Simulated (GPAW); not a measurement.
LiTiO2 (R3m) has these O sites:
A. atom 2: 3 Ti at 2.07 Å and 3 Li at 2.13 Å (octahedral, site symmetry 3m), then 1 O at 2.84 Å and 9 O at 2.92 Å
B. atom 3: 3 Ti at 2.06 Å and 3 Li at 2.28 Å (distorted trigonal prismatic, site symmetry 3m), then 1 O at 2.84 Å and 9 O at 2.92 Å

Their O K edges were computed (GPAW, LDA, excited-electron core hole (neutral cell), 28-atom cell with 6.9 Å between holes, 4×4×4 k points, dipole transitions, Gaussian full width 0.9 eV up to 4 eV, rising linearly to 3.5 eV at 25 eV) and are given in random order.

On one photon-energy scale, from the lowest onset; each scaled to a mean of 1 over its first 20 eV.

```csv
E (eV),spectrum 1,spectrum 2
-2.0,0.00,0.00
-1.0,0.00,0.01
0.0,0.40,0.61
1.0,1.16,1.11
2.0,0.98,0.96
3.0,1.96,2.31
4.0,0.69,0.70
5.0,1.37,1.83
6.0,0.99,0.76
7.0,0.89,0.77
8.0,1.49,1.20
9.0,1.31,1.94
10.0,1.57,1.74
11.0,1.99,1.36
12.0,1.74,1.22
13.0,1.16,0.92
14.0,0.55,0.59
15.0,0.25,0.34
16.0,0.21,0.27
17.0,0.33,0.36
18.0,0.46,0.47
19.0,0.46,0.49
20.0,0.42,0.50
21.0,0.46,0.56
22.0,0.53,0.66
23.0,0.58,0.71
24.0,0.60,0.69
25.0,0.60,0.65
26.0,0.62,0.65
27.0,0.70,0.73
28.0,0.90,0.93
29.0,1.25,1.25
30.0,1.61,1.57
31.0,1.76,1.76
32.0,1.66,1.75
```

Q: Which spectrum belongs to which site?

Spectrum 1 is A (onset at +0.19 eV, maxima 0.9 eV (1.16), 2.9 eV (2.00), 5.2 eV (1.62) and 11.0 eV (2.02) above its own zero). Spectrum 2 is B (onset at +0.00 eV, maxima 0.8 eV (1.12), 3.0 eV (2.31), 5.1 eV (1.85) and 9.4 eV (2.08) above its own zero).

Wall times of the underlying runs (GPAW, LDA, LiTiO2, cutoff 500 eV), all on 4 MPI ranks of Arm Neoverse V2, shared host:

| run | atoms | k-mesh | spectrum's k-mesh | empty bands | core hole | runs | wall time |
| --- | --- | --- | --- | --- | --- | --- | --- |
| SCF | 4 | 10×10×10 | – | – | – | 1 | 65 s |
| core-level spectrum | 28 | 3×3×3 | 4×4×4 | 198 | XCH | 2 | 12 min each |

[Banner, clock and machine lines of the logs are left out without a mark of their own.]

[Logs are printed without paths, hosts, clocks, repeated set-up lines and the standing remarks that a program may print on its own settings, such as how far it seeks lower states.]

[Hosts, paths, dates, database ids (printed as entryN), source tags and the programs' standing remarks are cut or masked in the printed files.]

[Lists of maxima count a maximum above −3 eV only where it reaches 4 % of the highest in the window and stands out from its surroundings by 2 % of it (1.5 % where it reaches 55 %); shoulders and weaker maxima are passed over, and of the rest the first, up to two pre-edge ones and the few strongest are named.]
